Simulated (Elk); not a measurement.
**Cost against accuracy in the optics of HfMg3**

How far do the settings move the optical read-outs of HfMg3?

Main program and level: Elk 11.2.3 (patched build); DFT, PBE, all-electron APW+lo, Dirac cores, scalar-relativistic bands, independent-particle optical response without local fields.

### Step 1. The starting structure

Symmetry: Pm-3m, No. 221, cubic system. The conventional cell has a = 4.433 Å, b = 4.433 Å, c = 4.433 Å, α = 90.00°, β = 90.00°, γ = 90.00°. Hf has 12 Mg at 3.13 Å nearest. Nearest to Mg lie 4 Hf at 3.13 Å and 8 Mg at 3.13 Å. Farther neighbours are not listed.

### Step 2. Ground state

The self-consistent density comes first; it also tells whether there is a gap, which decides the occupations and the need for a Drude term.

This step: DFT, PBE, all-electron APW+lo, Dirac cores, scalar-relativistic bands, ground state (Elk 11.2.3 (patched build)).

elk.in reads:

```
tasks
  0
  120

xctype
  20

nempty
  10

lorbcnd
  .true.

rgkmax
  7.0

swidth
  0.0018375

maxscl
  100

epsengy
  1e-05

sppath
  './'

avec
  8.3778664475 0.0000000000 0.0000000000
  0.0000000000 8.3778664475 0.0000000000
  0.0000000000 0.0000000000 8.3778664475

atoms
  2
  'Hf.in'
  1
  0.0000000000 0.0000000000 0.0000000000   0.000 0.000 0.000
  'Mg.in'
  3
  0.0000000000 0.5000000000 0.5000000000   0.000 0.000 0.000
  0.5000000000 0.0000000000 0.5000000000   0.000 0.000 0.000
  0.5000000000 0.5000000000 0.0000000000   0.000 0.000 0.000

ngridk
  6 6 6
```

Run with:

```sh
> OMP_NUM_THREADS=2 elk
```

Numbers of over 12 decimals in the logs are rounded to 6 here.

Log:

```text
┌─────────────────────────┐
│ Elk code version 11.2.3 │
└─────────────────────────┘

All units are atomic (Hartree, Bohr, etc.)

┌─────────────────────────────────────────────────┐
│ Ground-state run starting from atomic densities │
└─────────────────────────────────────────────────┘

Lattice vectors :
   8.377866448       0.000000000       0.000000000
   0.000000000       8.377866448       0.000000000
   0.000000000       0.000000000       8.377866448

Reciprocal lattice vectors :
  0.7499743934       0.000000000       0.000000000
[...]
valence                     :    56.00000000
 interstitial                :    6.258040930
 muffin-tins (core leakage)
  species : 1 (Hf)
[...]
species : 2 (Mg)
[...]
atom 2                    :    10.53191019     ( -0.9828258873E-07)
   atom 3                    :    10.53191019     ( -0.9828258873E-07)
 total in muffin-tins        :    101.7419591
 total calculated charge     :    107.9999161
 total charge                :    108.0000000
 error                       :   0.8392113043E-04

┌──────────────────────────────┐
│ Self-consistent loop stopped │
└──────────────────────────────┘

Wrote STATE.OUT
[key lines of the parts left out:]
total energy                :     -15698.815936363
```

It took 24 s on 2 threads of Arm Neoverse V2, shared host; peak memory 0.13 GiB.

This step gave:

```
total energy           : -15699 Ha
Fermi energy           : 4.841 eV
DOS at the Fermi level : 2.980 states/eV/cell
```

There are states at the Fermi level within the smearing, so the occupations stay smeared and the carriers get a Drude term.

### Step 3. Independent particles

The spectrum is a sum over vertical transitions between filled and empty bands at the fixed density, so many empty bands are needed.

This step: DFT, PBE, all-electron APW+lo, Dirac cores, scalar-relativistic bands, independent-particle optical response without local fields (Elk 11.2.3 (patched build)).

Edit elk.in of step 2 so:

```diff
@@ -1,4 +1,9 @@
 tasks
-  0
-  120
+  121
+
+optcomp
+  1 1
+
+intraband
+  .true.
 
@@ -17,9 +22,7 @@
 swidth
-  0.0018375
+  0.0055124
 
-maxscl
-  100
-
-epsengy
-  1e-05
+wplot
+  400 100 0
+  0.0 0.73499
```

Run with:

```sh
> OMP_NUM_THREADS=2 elk
```

Log:

```text
┌─────────────────────────────────┐
│ Elk code version 11.2.3 started │
└─────────────────────────────────┘

Info(readinput): the functional depends on the density's gradient
 muffin-tin radial points multiplied by    2.00000
 (not where nrmtscf is given)

┌────────────────────┐
│ Current task : 121 │
└────────────────────┘

Info(dielectric):
 dielectric tensor written to EPSILON_ij.OUT
 optical conductivity written to SIGMA_ij.OUT
 plasma frequency written to PLASMA_ij.OUT
 for components
  i = 1, j = 1

┌──────────────────┐
│ Elk code stopped │
└──────────────────┘
```

Run time: 2.4 s. Hardware: 2 threads; peak memory 0.04 GiB.

This step gave:

- centre of weight of the strongest loss peak in the window: 11.86 eV
- Drude plasma energy, first axis: 3.763 eV

Sum at mesh points, not converged in k. The Im ε, E ∥ x by photon energy; read off at these points:

| photon energy (eV) | Im ε, E ∥ x |
| --- | --- |
| 0.50 | 48.5 |
| 1.00 | 28.2 |
| 1.20 | 33.7 |
| 1.50 | 23.9 |
| 2.00 | 13.2 |
| 2.35 | 16.9 |
| 2.50 | 15.2 |
| 3.00 | 14.3 |
| 3.50 | 11.6 |
| 4.00 | 6.92 |
| 4.50 | 6.15 |
| 5.00 | 5.19 |
| 5.50 | 5.30 |
| 6.00 | 3.05 |
| 6.50 | 2.12 |
| 7.00 | 1.21 |
| 7.50 | 0.818 |
| 8.00 | 0.699 |
| 8.50 | 0.601 |
| 9.00 | 0.576 |
| 9.50 | 0.477 |
| 10.00 | 0.341 |
| 10.50 | 0.453 |
| 11.00 | 0.370 |
| 11.50 | 0.204 |
| 12.00 | 0.158 |
| 12.50 | 0.272 |
| 13.00 | 0.225 |
| 13.50 | 0.249 |
| 14.00 | 0.302 |
| 14.50 | 0.279 |
| 15.00 | 0.348 |
| 15.50 | 0.230 |
| 16.00 | 0.163 |
| 16.50 | 0.153 |
| 17.00 | 0.157 |
| 17.50 | 0.170 |
| 18.00 | 0.127 |
| 18.50 | 0.109 |
| 19.00 | 0.132 |
| 19.50 | 0.116 |

The Im ε, E ∥ x has a distinct peak at 1.20 eV. 

### Step 4. Broadening, 0.05 eV

In Elk the same width broadens the lines, damps the carriers and smears the Fermi surface, so the Drude weight can move with it.

Edit elk.in of step 3 so:

```diff
@@ -22,3 +22,3 @@
 swidth
-  0.0055124
+  0.0018375
```

Run with:

```sh
> OMP_NUM_THREADS=2 elk
```

Log:

```text
┌─────────────────────────────────┐
│ Elk code version 11.2.3 started │
└─────────────────────────────────┘

Info(readinput): the functional depends on the density's gradient
 muffin-tin radial points multiplied by    2.00000
 (not where nrmtscf is given)

┌────────────────────┐
│ Current task : 121 │
└────────────────────┘

Info(dielectric):
 dielectric tensor written to EPSILON_ij.OUT
 optical conductivity written to SIGMA_ij.OUT
 plasma frequency written to PLASMA_ij.OUT
 for components
  i = 1, j = 1

┌──────────────────┐
│ Elk code stopped │
└──────────────────┘
```

Wall time 2.4 s (2 threads); peak memory 0.04 GiB.

Numbers from this step:

| Property | Result |
| --- | --- |
| centre of weight of the strongest loss peak in the window | 11.81 eV |
| Drude plasma energy, first axis | 2.988 eV |

The Im ε has structure finer than the step of the table below, so its rows give means over 0.5 eV, whole bins alone (the curve runs from 0.300 to 20.0 eV). Peaks (eV: height): base run 1.20: 33.7; broadening, 0.05 eV 0.55: 76.5, 1.20: 50.1, 2.30: 23.9, 2.90: 19.5.

The runs together. The Im ε by photon energy; means over each step:

| photon energy (eV) | base run | broadening, 0.05 eV |
| --- | --- | --- |
| 1.0 | 30.5 | 29.5 |
| 1.5 | 24.2 | 25.1 |
| 2.0 | 13.8 | 11.7 |
| 2.5 | 14.6 | 15.5 |
| 3.0 | 13.3 | 14.2 |
| 3.5 | 10.8 | 11.1 |
| 4.0 | 7.20 | 6.84 |
| 4.5 | 6.15 | 6.12 |
| 5.0 | 5.89 | 5.91 |
| 5.5 | 5.66 | 6.08 |
| 6.0 | 3.36 | 3.18 |
| 6.5 | 2.08 | 1.94 |
| 7.0 | 1.21 | 1.06 |
| 7.5 | 0.807 | 0.647 |
| 8.0 | 0.658 | 0.549 |
| 8.5 | 0.617 | 0.580 |
| 9.0 | 0.585 | 0.563 |
| 9.5 | 0.482 | 0.428 |
| 10.0 | 0.374 | 0.314 |
| 10.5 | 0.435 | 0.432 |
| 11.0 | 0.342 | 0.327 |
| 11.5 | 0.204 | 0.162 |
| 12.0 | 0.171 | 0.123 |
| 12.5 | 0.261 | 0.268 |
| 13.0 | 0.240 | 0.215 |
| 13.5 | 0.257 | 0.239 |
| 14.0 | 0.285 | 0.285 |
| 14.5 | 0.299 | 0.293 |
| 15.0 | 0.333 | 0.354 |
| 15.5 | 0.233 | 0.231 |
| 16.0 | 0.165 | 0.140 |
| 16.5 | 0.151 | 0.137 |
| 17.0 | 0.160 | 0.154 |
| 17.5 | 0.163 | 0.161 |
| 18.0 | 0.127 | 0.117 |
| 18.5 | 0.113 | 0.104 |
| 19.0 | 0.128 | 0.129 |
| 19.5 | 0.116 | 0.109 |

The Drude plasma energy along the first axis goes from 3.76 to 2.99 eV and the centre of weight of the strongest loss peak goes from 11.9 to 11.8 eV, at about the same cost with the bands' step included (this step alone took 2.4 s, against 2.4 s).

### Step 5. Another setting tried

In this try the input is made faulty on purpose, to show what that does.

Edit elk.in of step 4 so:

```diff
@@ -22,3 +22,3 @@
 swidth
-  0.0018375
+  0.0055124
 
@@ -27,2 +27,5 @@
   0.0 0.73499
+
+scissor
+  0.055124
```

Run with:

```sh
> OMP_NUM_THREADS=2 elk
```

Log:

```text
┌─────────────────────────────────┐
│ Elk code version 11.2.3 started │
└─────────────────────────────────┘

Info(readinput): the functional depends on the density's gradient
 muffin-tin radial points multiplied by    2.00000
 (not where nrmtscf is given)

┌────────────────────┐
│ Current task : 121 │
└────────────────────┘

Info(dielectric):
 dielectric tensor written to EPSILON_ij.OUT
 optical conductivity written to SIGMA_ij.OUT
 plasma frequency written to PLASMA_ij.OUT
 for components
  i = 1, j = 1

┌──────────────────┐
│ Elk code stopped │
└──────────────────┘
```

Run time: 2.4 s. Hardware: 2 threads; peak memory 0.04 GiB; 4.9 s of CPU time.

The run finished. A setting was moved off its sound value on purpose, so it serves as a test and not as the result.

The fault put into the input: a scissors shift on a metal.

The cure is to go back to the base run's input.

The Drude plasma energy along the first axis goes from 3.76 to 2.57 eV and the centre of weight of the strongest loss peak goes from 11.9 to 15.0 eV, at about the same cost with the bands' step included (this step alone took 2.4 s, against 2.4 s).

The Im ε has structure finer than the step of the table below, so its rows give means over 0.5 eV, whole bins alone (the curve runs from 0.300 to 20.0 eV). Peaks (eV: height): sound run 1.20: 33.7; this run 2.10: 39.7, 2.70: 31.9.

The runs together. Im ε against photon energy; means over each step:

| photon energy (eV) | sound run | this run |
| --- | --- | --- |
| 1.0 | 30.5 | 3.89 |
| 1.5 | 24.2 | 4.54 |
| 2.0 | 13.8 | 26.3 |
| 2.5 | 14.6 | 27.4 |
| 3.0 | 13.3 | 23.4 |
| 3.5 | 10.8 | 13.4 |
| 4.0 | 7.20 | 14.4 |
| 4.5 | 6.15 | 13.4 |
| 5.0 | 5.89 | 10.9 |
| 5.5 | 5.66 | 7.29 |
| 6.0 | 3.36 | 6.07 |
| 6.5 | 2.08 | 5.70 |
| 7.0 | 1.21 | 5.55 |
| 7.5 | 0.807 | 3.36 |
| 8.0 | 0.658 | 2.10 |
| 8.5 | 0.617 | 1.23 |
| 9.0 | 0.585 | 0.822 |
| 9.5 | 0.482 | 0.659 |
| 10.0 | 0.374 | 0.621 |
| 10.5 | 0.435 | 0.591 |
| 11.0 | 0.342 | 0.491 |
| 11.5 | 0.204 | 0.383 |
| 12.0 | 0.171 | 0.449 |
| 12.5 | 0.261 | 0.354 |
| 13.0 | 0.240 | 0.211 |
| 13.5 | 0.257 | 0.171 |
| 14.0 | 0.285 | 0.261 |
| 14.5 | 0.299 | 0.245 |
| 15.0 | 0.333 | 0.264 |
| 15.5 | 0.233 | 0.292 |
| 16.0 | 0.165 | 0.303 |
| 16.5 | 0.151 | 0.336 |
| 17.0 | 0.160 | 0.234 |
| 17.5 | 0.163 | 0.167 |
| 18.0 | 0.127 | 0.152 |
| 18.5 | 0.113 | 0.161 |
| 19.0 | 0.128 | 0.165 |
| 19.5 | 0.116 | 0.130 |

### Step 6. Summary of results

| Property | Result |
| --- | --- |
| Drude plasma energy, first axis | 3.76 eV |
| centre of weight of the strongest loss peak in the window, first axis | 11.9 eV |

What this shows: The Drude plasma energy along the first axis moves in “broadening, 0.05 eV” (-21 %). Along x the bare Drude plasma energy is 3.8 eV; Re ε first rises through zero at 0.90 eV, far lower, because interband transitions screen the carriers. Im ε is 27 there, so the loss peak at that energy is weak. The carriers' damping of 0.15 eV is typed, not computed; at 0.8 eV the carriers give 12 % of Im ε along the first axis; the rest comes from the sum over bands, which at low energy also holds close bands and the noise of the mesh. Spin-orbit coupling is left out although heavy atoms are present. In the base run the sum runs over mesh points 0.24 Å⁻¹ apart with no interpolation, so peaks are partly noise of the mesh, and the Drude plasma energy, a sum over the Fermi surface, isn't converged. Besides steps told in other documents, this task had 2 runs with a known fault of program or setting; those not told in a step above aren't shown.

[Machine, clock and banner lines and Python warnings are left out of the logs.]

[Logs are printed without paths, hosts, clocks, repeated set-up lines and the standing remarks that a program may print on its own settings, such as how far it seeks lower states.]

[Hosts, paths, dates, database ids (printed as entryN), source tags and the programs' standing remarks are cut or masked in the printed files.]
